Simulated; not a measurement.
# Angle-resolved view of bilayer HfBrN, part 3 of 4

Aim: the bands that angle-resolved photoemission would see on bilayer HfBrN, and the vacuum level.

DFT, PBEsol, plane-wave PAW, default files, scalar-relativistic (the session's first sound run).

So far, gap on the k-mesh (eV): step 3 (relaxation) 2.03; step 4 (bands by layer) 2.03.

### Step 5. With spin–orbit coupling

This step: DFT, PBEsol, plane-wave PAW, default files, with spin-orbit coupling.

Spin–orbit coupling splits and shifts levels of heavy atoms, so the bands are solved again with spinors.

File input.yaml:

```yaml
crystal:
  lattice:
    - [3.5217393685, 0.0, 0.0]
    - [0.0, 4.083295421, 0.0]
    - [0.0, 0.0, 29.5098184]
  atoms:
    - { symbol: Br, position: [0.5, 0.5, 0.7396776409] }
    - { symbol: Hf, position: [0.0, 0.5, 0.6698385971] }
    - { symbol: "N", position: [0.0, 0.0, 0.6513913967] }
    - { symbol: "N", position: [0.5, 0.5, 0.6300976549] }
    - { symbol: Hf, position: [0.5, 0.0, 0.6116688078] }
    - { symbol: Br, position: [0.0, 0.0, 0.542135445] }
    - { symbol: Br, position: [0.5, 0.5, 0.457864555] }
    - { symbol: Hf, position: [0.0, 0.5, 0.3883311922] }
    - { symbol: "N", position: [0.0, 0.0, 0.3699023451] }
    - { symbol: "N", position: [0.5, 0.5, 0.3486086033] }
    - { symbol: Hf, position: [0.5, 0.0, 0.3301614029] }
    - { symbol: Br, position: [0.0, 0.0, 0.2603223591] }
kpoints:
  mp_grid: { grid: [8, 6, 1] }
  band_path:
    path:
      - [0.5, 0.0, 0.0]
      - [0.0, 0.0, 0.0]
      - [0.0, 0.5, 0.0]
      - [0.5, 0.5, 0.0]
      - [0.5, 0.0, 0.0]
    npoints: 15
scf:
  occupations: { method: fermi_dirac, width: 0.02 }
  n_extra_bands: 28
hamiltonian:
  xc: pbesol
  pseudopotentials: { kind: paw_fr }
output:
  forces: true
  write_potential: true
  volumetric_format: []
  fatbands: true
magnetization:
  noncollinear: true
  spin_orbit: true
```

On the command line:

```sh
$ dft run input.yaml --threads 4 --pin off --max-ram 14336MiB --backend cpu --events-out ev --progress --plain --runs-dir out
```

Numbers of over 12 decimals in the logs are rounded to 6 here.

The program printed:

```text
[...]
non-collinear run that drives no moment, with spin-orbit: no starting moment large enough to seed its density (crystal.atoms[].spin), no starting occupations that ask for one, no magnetisation constraint and no magnetic field, so the semilocal B_xc is pinned to zero
Crystal: 12 atoms, lattice volume = 424.360 Å³
Basis set: ecut = 420 eV, 8229 PW (Γ), exchange–correlation on 48×60×400 points (8 copies of the dense FFT grid, shifted against one another)
Bands: 180, of which v1, the nominal top of the filled ones, is band 152 counted from 1 (151 counted from 0)
Symmetry: 8 space group operations + 8 with time reversal
[...]
k-points: 20 of 48
Projection manifold: j_resolved (fully-relativistic pseudo-atomic orbitals)
[...]
SCF iter   1: F=—  HF=-74959.903654 eV  |F-HF|=—  |Δ(HF+E_count)|=         —  Δρ=9.08e-2  dr2=5.05e1  dr2_m=0.00e0 (ungated)  ethr=3.10e-3  |M|=0.00e0 ∫|m|=0.00e0 μB  |m|>n=0.0e0 m-floor=0.0e0 τ_xc=0.0e0  β_m=0.30  ⟨swp⟩=7.7  Hψ=9066  notcnv=0  defer=60
[...]
spin=Noncollinear: Resta preconditioning applied to the charge; magnetization (m_x, m_y, m_z) channels mix plain (no charge-response kernel on spin).
SCF iter   2: F=—  HF=-74948.412724 eV  |F-HF|=—  |Δ(HF+E_count)|=    1.15e1  Δρ=3.17e-2  dr2=6.67e0  dr2_m=0.00e0 (ungated)  ethr=3.10e-3  |M|=0.00e0 ∫|m|=0.00e0 μB  |m|>n=0.0e0 m-floor=0.0e0 τ_xc=0.0e0  β_m=0.37  ⟨swp⟩=3.0  Hψ=3762  notcnv=0  defer=404
[...]
SCF iter  11: F=-74946.710100 eV  HF=-74946.710100 eV  |F-HF|=1.75e-8  |Δ(HF+E_count)|=   9.04e-9  Δρ=2.71e-6  dr2=2.31e-8  dr2_m=0.00e0 (ungated)  ethr=6.58e-11  |M|=0.00e0 ∫|m|=0.00e0 μB  |m|>n=0.0e0 m-floor=0.0e0 τ_xc=0.0e0  ⟨swp⟩=24.8  Hψ=18316  notcnv=0
SCF 1 converged in 11 iterations: F = -74946.710100 eV  dr2 = 2.31e-8
[...]
SCF converged after 11 iterations
Magnetization: |M| = 0.0000 μB,  M = (+0.0000, +0.0000, +0.0000) μB
Absolute magnetization: 0.0000 μB (∫|m|)
  site 0: m = (+0.0000, +0.0000, +0.0000) μB, |m| = 0.0000 μB  (R = 1.12 Å)
  site 1: m = (+0.0000, +0.0000, +0.0000) μB, |m| = 0.0000 μB  (R = 0.87 Å)
  site 2: m = (+0.0000, +0.0000, +0.0000) μB, |m| = 0.0000 μB  (R = 0.87 Å)
  site 3: m = (+0.0000, +0.0000, +0.0000) μB, |m| = 0.0000 μB  (R = 0.87 Å)
  site 4: m = (+0.0000, +0.0000, +0.0000) μB, |m| = 0.0000 μB  (R = 0.87 Å)
  site 5: m = (+0.0000, +0.0000, +0.0000) μB, |m| = 0.0000 μB  (R = 1.12 Å)
  site 6: m = (+0.0000, +0.0000, +0.0000) μB, |m| = 0.0000 μB  (R = 1.12 Å)
  site 7: m = (+0.0000, +0.0000, +0.0000) μB, |m| = 0.0000 μB  (R = 0.87 Å)
  site 8: m = (+0.0000, +0.0000, +0.0000) μB, |m| = 0.0000 μB  (R = 0.87 Å)
  site 9: m = (+0.0000, +0.0000, +0.0000) μB, |m| = 0.0000 μB  (R = 0.87 Å)
  site 10: m = (+0.0000, +0.0000, +0.0000) μB, |m| = 0.0000 μB  (R = 0.87 Å)
  site 11: m = (+0.0000, +0.0000, +0.0000) μB, |m| = 0.0000 μB  (R = 1.12 Å)
Free energy (F): -74946.710100 eV
[...]
Internal energy: -74946.710100 eV  (E = F + TS)
E sigma→0 (E₀):  -74946.710100 eV
Fermi energy:    3.704681 eV
[...]
--- Forces (eV/Å), atoms counted from 1 ---
  atom   1  Br    -0.00000000    -0.00000000     0.06149605
  atom   2  Hf    -0.00000000    -0.00000000     0.02470419
  atom   3  N     -0.00000000    -0.00000000     0.01040554
  atom   4  N     -0.00000000    -0.00000000     0.00510595
  atom   5  Hf    -0.00000000    -0.00000000     0.06482043
  atom   6  Br    -0.00000000    -0.00000000     0.01098033
  atom   7  Br     0.00000000     0.00000000    -0.01098033
  atom   8  Hf     0.00000000     0.00000000    -0.06482043
  atom   9  N      0.00000000     0.00000000    -0.00510595
  atom  10  N      0.00000000     0.00000000    -0.01040554
  atom  11  Hf     0.00000000     0.00000000    -0.02470419
  atom  12  Br     0.00000000     0.00000000    -0.06149605
  max |Σ_I F_I| component: 0.00e0 eV/Å
--- Band table (eV; the first three rows and the last of 20) ---
  k-point 0: bands = [... 148 lower, 2.6711, 2.6711, 2.6862, 2.6862, 4.7291, 4.7291, 4.7295, 4.7295, ... 24 higher]
  k-point 1: bands = [... 148 lower, 2.1653, 2.1653, 2.1787, 2.1787, 5.4330, 5.4330, 5.4414, 5.4414, ... 24 higher]
  k-point 2: bands = [... 148 lower, 1.5914, 1.5914, 1.6364, 1.6364, 5.8063, 5.8063, 5.8749, 5.8749, ... 24 higher]
  k-point 19: bands = [... 148 lower, 0.8916, 0.8916, 0.8916, 0.8916, 6.0959, 6.0959, 6.0959, 6.0959, ... 24 higher]
```

Elapsed: 11 min, on 4 threads of Intel Xeon at 2.70GHz, shared host; peak memory 6.5 GiB; 42 min of CPU time.

Numbers from this step:

```
free energy                                                         : -74946.7101 eV
Fermi energy                                                        : 3.705 eV
gap on the k-mesh                                                   : 2.043 eV
gap on the path                                                     : 2.043 eV
least direct gap on the path                                        : 2.043 eV
valence top on path                                                 : 0 eV
ionisation potential, upper face                                    : 6.023 eV
upper vacuum level less the lowest empty level (Kohn–Sham affinity) : 3.98 eV
ionisation potential, lower face                                    : 6.023 eV
```

Electronic bands along the path, in eV, zero at the valence-band maximum; v1 is the highest filled band, c1 the lowest empty one:

```tsv
point	v4	v3	v2	v1	c1	c2	c3	c4
X	-1.22	-1.22	-1.22	-1.22	3.79	3.79	3.79	3.79
0.47 of the way	-1.08	-1.08	-1.00	-1.00	3.17	3.17	3.21	3.21
Γ	-0.01	-0.01	0.00	0.00	2.04	2.04	2.04	2.04
0.47 of the way	-0.92	-0.92	-0.86	-0.86	3.23	3.23	3.24	3.24
Y	-1.15	-1.15	-1.15	-1.15	3.03	3.03	3.03	3.03
0.47 of the way	-1.49	-1.49	-1.43	-1.43	3.09	3.09	3.11	3.11
S	-1.79	-1.79	-1.79	-1.79	3.41	3.41	3.41	3.41
0.53 of the way	-0.79	-0.79	-0.78	-0.78	3.10	3.10	3.14	3.14
X	-1.22	-1.22	-1.22	-1.22	3.79	3.79	3.79	3.79
```

The two runs compared:

```tsv
quantity	this run	base run	difference
ionisation potential, upper face (eV)	6.0229	6.031	-0.00810
upper vacuum level less the lowest empty level (Kohn–Sham affinity) (eV)	3.98	4.0007	-0.0207
gap on the k-mesh (eV)	2.0429	2.0303	0.0126
```

On this path the gap is direct, 2.04 eV, with the valence top at Γ and the conduction bottom at Γ.

### Step 6. With LDA

This step: DFT, LDA, plane-wave PAW, default files, scalar-relativistic.

The run is repeated with LDA on the same cell, to see how much the levels hang on the functional.

input.yaml, as its differences from that of step 5:

```diff
@@ -20,16 +20,8 @@
   mp_grid: { grid: [8, 6, 1] }
-  band_path:
-    path:
-      - [0.5, 0.0, 0.0]
-      - [0.0, 0.0, 0.0]
-      - [0.0, 0.5, 0.0]
-      - [0.5, 0.5, 0.0]
-      - [0.5, 0.0, 0.0]
-    npoints: 15
 scf:
   occupations: { method: fermi_dirac, width: 0.02 }
-  n_extra_bands: 28
+  n_extra_bands: 14
 hamiltonian:
-  xc: pbesol
-  pseudopotentials: { kind: paw_fr }
+  xc: lda
+  pseudopotentials: { kind: paw }
 output:
@@ -38,5 +30,18 @@
   volumetric_format: []
-  fatbands: true
-magnetization:
-  noncollinear: true
-  spin_orbit: true
+  eigenstates:
+    kpoints:
+      - [0.5, 0.0, 0.0]
+      - [0.45, 0.0, 0.0]
+      - [0.4, 0.0, 0.0]
+      - [0.35, 0.0, 0.0]
+      - [0.3, 0.0, 0.0]
+      - [0.25, 0.0, 0.0]
+      # [... 28 more points ...]
+      - [0.5, 0.125, 0.0]
+      - [0.5, 0.0625, 0.0]
+    e_range: [-8.0, 6.0]
+    unfold:
+      supercell_matrix: [[1, 0, 0], [0, 1, 0], [0, 0, 1]]
+      layers:
+        axis: 3
+        edges: [0.124775, 0.359255, 0.401066, 0.598934, 0.640744, 0.875224]
```

The program printed:

```text
[...]
Crystal: 12 atoms, lattice volume = 424.360 Å³
Basis set: ecut = 420 eV, 8229 PW (Γ)
Bands: 90, of which v1, the nominal top of the filled ones, is band 76 counted from 1 (75 counted from 0)
Symmetry: 8 space group operations
[...]
k-points: 20 of 48
[...]
SCF iter   1: F=—  HF=-74199.031781 eV  |F-HF|=—  |Δ(HF+E_count)|=         —  Δρ=7.02e-3  dr2=2.49e-1  ethr=1.77e-3  ⟨swp⟩=8.6  Hψ=7978  notcnv=0  defer=19
[...]
SCF iter   9: F=-74198.977941 eV  HF=-74198.977941 eV  |F-HF|=1.80e-9  |Δ(HF+E_count)|=   1.87e-8  Δρ=1.37e-6  dr2=9.47e-9  ethr=6.58e-11  ⟨swp⟩=10.0  Hψ=13944  notcnv=0
SCF 1 converged in 9 iterations: F = -74198.977941 eV  dr2 = 9.47e-9
[...]
SCF converged after 9 iterations
Free energy (F): -74198.977941 eV
[...]
Internal energy: -74198.977941 eV  (E = F + TS)
E sigma→0 (E₀):  -74198.977941 eV
Fermi energy:    3.444451 eV
[...]
--- Forces (eV/Å), atoms counted from 1 ---
  atom   1  Br     0.00000000    -0.00000000    -0.18072039
  atom   2  Hf     0.00000000     0.00000000    -0.13214912
  atom   3  N      0.00000000     0.00000000    -0.12139084
  atom   4  N     -0.00000000     0.00000000     0.13665345
  atom   5  Hf    -0.00000000    -0.00000000     0.21803941
  atom   6  Br    -0.00000000     0.00000000     0.13590147
  atom   7  Br     0.00000000    -0.00000000    -0.13590147
  atom   8  Hf     0.00000000     0.00000000    -0.21803941
  atom   9  N      0.00000000    -0.00000000    -0.13665345
  atom  10  N     -0.00000000    -0.00000000     0.12139084
  atom  11  Hf    -0.00000000    -0.00000000     0.13214912
  atom  12  Br    -0.00000000     0.00000000     0.18072039
  max |Σ_I F_I| component: 8.33e-17 eV/Å
--- Band table (eV; the first three rows and the last of 20) ---
  k-point 0: bands = [... 72 lower, 1.7493, 1.8786, 2.4393, 2.4563, 4.4392, 4.4394, 5.4427, 5.4694, ... 10 higher]
  k-point 1: bands = [... 72 lower, 1.5159, 1.6309, 1.9323, 1.9444, 5.1464, 5.1552, 5.6532, 5.6651, ... 10 higher]
  k-point 2: bands = [... 72 lower, 1.1847, 1.2527, 1.3335, 1.3851, 5.5405, 5.6287, 5.6520, 5.6586, ... 10 higher]
  k-point 19: bands = [... 72 lower, 0.6228, 0.6228, 0.6319, 0.6319, 5.8837, 5.8837, 5.9133, 5.9133, ... 10 higher]
```

It took 30 s on 4 threads; peak memory 1.5 GiB; 1.9 min of CPU time.

This step gave:

```yaml
free_energy: -74198.9779 eV
fermi_energy: 3.444 eV
gap_on_the_k_mesh: 1.983 eV
ionisation_potential_upper_face: 6.262 eV
upper_vacuum_level_less_the_lowest_empty_level_kohn_sham_affinity: 4.279 eV
ionisation_potential_lower_face: 6.262 eV
```

A(k,E), total over k along the path and E. Zero: valence-band maximum.

Values in eV⁻¹, 12 rows by 16 columns, each cell a mean:
```
7.7 7.1 5.9 4.9 4.0 3.1 3.0 5.7 6.5 3.1 1.3 0.9 0.7 3.2 5.3 7.1
4.0 3.9 3.3 3.4 3.5 4.8 7.0 4.4 4.0 5.5 6.3 7.2 7.4 6.7 6.3 4.5
0.2 0.2 1.0 2.0 1.9 2.1 0.6 1.1 1.0 0.6 0.8 0.5 0.3 0.6 0.3 0.2
0.1 0.1 0.1 0.2 0.8 0.2 0.1 0.1 0.1 0.1 0.1 0.1 0.1 0.1 0.1 0.1
0.1 0.1 0.1 0.2 0.7 0.3 0.1 0.1 0.1 0.1 0.1 0.1 0.1 0.1 0.1 0.1
0.5 0.6 1.2 2.7 3.5 3.4 1.0 0.5 0.4 0.2 0.2 0.2 0.2 1.2 2.6 0.6
7.4 7.4 6.8 5.9 5.6 5.1 6.6 6.3 6.3 4.4 4.8 5.1 4.8 5.2 5.1 7.3
3.9 4.2 5.6 7.2 6.3 6.6 4.9 3.3 3.6 7.0 4.5 6.1 8.0 5.7 4.0 3.9
8.0 7.8 6.2 3.2 3.3 4.0 6.8 8.2 6.7 6.0 9.9 7.6 5.2 6.1 7.3 8.0
4.0 4.1 4.3 3.9 3.2 2.7 2.9 4.8 6.9 5.6 1.3 1.3 2.0 2.4 4.0 4.0
0.3 0.2 0.2 1.2 1.9 1.9 2.0 0.9 0.3 0.8 3.5 3.8 3.8 3.7 1.2 0.3
0.1 0.1 0.1 0.1 0.1 0.1 0.1 0.1 0.1 0.1 0.1 0.2 0.3 0.2 0.1 0.1
```
Columns: k along the path (Å⁻¹) from 0 to 3.32; rows upwards: E (eV) from -6.71 to 4.84.

Peaks of A(k,E) at the labelled points: for each region the eleven nearest the zero at most, each over 6 % of that point's highest, and the highest may be left out; weight and spread sum the levels within three half widths or 0.3 eV, so near peaks share levels. Peaks of the spectral function, the first 40 of 108 rows:

```tsv
point	weight on	E (eV)	A (1/eV)	weight near the peak	rms spread of levels (eV)
X	total	-4.57	9.284	4	0.098
X	total	-4.39	9.311	4	0.098
X	total	-3.51	10.01	4	0.113
X	total	-3.21	19.88	6	0.049
X	total	-2.75	10.41	4	0.082
X	total	-2.61	10.15	4	0.082
X	total	-1.33	22.86	8	0.066
X	total	3.97	21.61	8	0.082
X	total	4.49	15.62	4	0.021
X	top	-4.39	3.304	0.947	0.07
X	top	-3.51	2.725	1.053	0.113
X	top	-3.21	4.982	1.492	0.049
X	top	-2.77	3.209	1.004	0.075
X	top	-1.35	4.878	2	0.08
X	top	-1.21	4.665	2	0.08
X	top	3.97	5.316	1.986	0.083
X	top	4.49	3.927	1.012	0.02
X	middle	-4.57	6.293	1.669	0.047
X	middle	-3.51	2.138	0.811	0.112
X	middle	-3.29	2.126	1.077	0.139
X	middle	-2.61	4.452	1.404	0.072
X	middle	-1.29	8.14	2.154	0.023
X	middle	3.95	2.963	1.159	0.083
X	middle	4.49	4.245	1.102	0.019
Γ	total	-2.45	9.375	6	0.145
Γ	total	-2.25	12.62	5	0.111
Γ	total	-1.77	12.46	4	0.104
Γ	total	-1.55	6.726	5	0.158
Γ	total	-1.41	6.406	3	0.137
Γ	total	-1.21	5.372	2	0.096
Γ	total	-0.69	5.594	2	0.065
Γ	total	-0.59	5.574	2	0.065
Γ	total	-0.01	8.123	2	0.009
Γ	total	1.99	8.073	2	0
Γ	total	3.01	8.136	2	0.013
Γ	top	-2.43	2.291	1.406	0.129
Γ	top	-2.27	3.381	1.257	0.102
Γ	top	-1.79	4.322	1.092	0.044
Γ	top	-1.41	1.387	0.54	0.11
Γ	top	-1.21	1.382	0.508	0.096
```

The planar mean, electrostatic potential oscillates, so the rows of the table below give means over windows of 1 Å about each position, cut where the curve ends. Its maxima inside the range that stand out by 2 % of the span (Å: eV): 8.6: 1.26, 12.5: 1.13, 14.8: 4.85, 17.0: 1.13, 21.0: 1.26. Its minima: 7.7: -6.01, 10.9: -10.8, 13.4: -6.03, 16.1: -6.03, 18.6: -10.8, 21.8: -6.01.

From the valence-band maximum. Table of planar mean, electrostatic potential by z; means over each step:

z (Å), planar mean, electrostatic potential (eV) and a bar from the least value:
```
        0        6.3 ##############################
        1        6.3 ##############################
        2        6.3 ##############################
        3        6.3 ##############################
        4        6.3 ##############################
        5        6.3 ##############################
        6        6.0 ##############################
        7        0.9 #####################
        8       -3.6 #############
        9       -1.8 ################
       10       -9.3 ##
       11      -10.1 #
       12       -3.4 #############
       13       -2.3 ###############
       14       -1.3 #################
       15        3.3 #########################
       16       -4.6 ###########
       17       -0.5 ##################
       18       -7.5 ######
       19      -10.6 
       20       -6.0 ########
       21       -0.6 ##################
       22       -3.9 ############
       23        4.9 ############################
       24        6.2 ##############################
       25        6.3 ##############################
       26        6.3 ##############################
       27        6.3 ##############################
       28        6.3 ##############################
       29        6.3 ##############################
```

Levels are drawn here with a half width of 0.08 eV, so heights of A(k,E) don't compare between steps with other widths.

Side by side:

```tsv
quantity	this run	base run	difference
ionisation potential, upper face (eV)	6.2616	6.031	0.231
upper vacuum level less the lowest empty level (Kohn–Sham affinity) (eV)	4.2787	4.0007	0.278
gap on the k-mesh (eV)	1.9829	2.0303	-0.0474
```

One result that differs is the upper vacuum level less the lowest empty level (Kohn–Sham affinity), 4.28 eV against 4.00 eV.

(Continued in part 4 of 4.)

[Logs are printed without paths, hosts, clocks, repeated set-up lines and the standing remarks that a program may print on its own settings, such as how far it seeks lower states.]

[Hosts, paths, dates, database ids (printed as entryN), source tags and the programs' standing remarks are cut or masked in the printed files.]

[Maps of the electrostatic potential energy from the program leave out the sawtooth potential of an applied field or a dipole correction, so their vacuum need not be flat; work functions include it.]
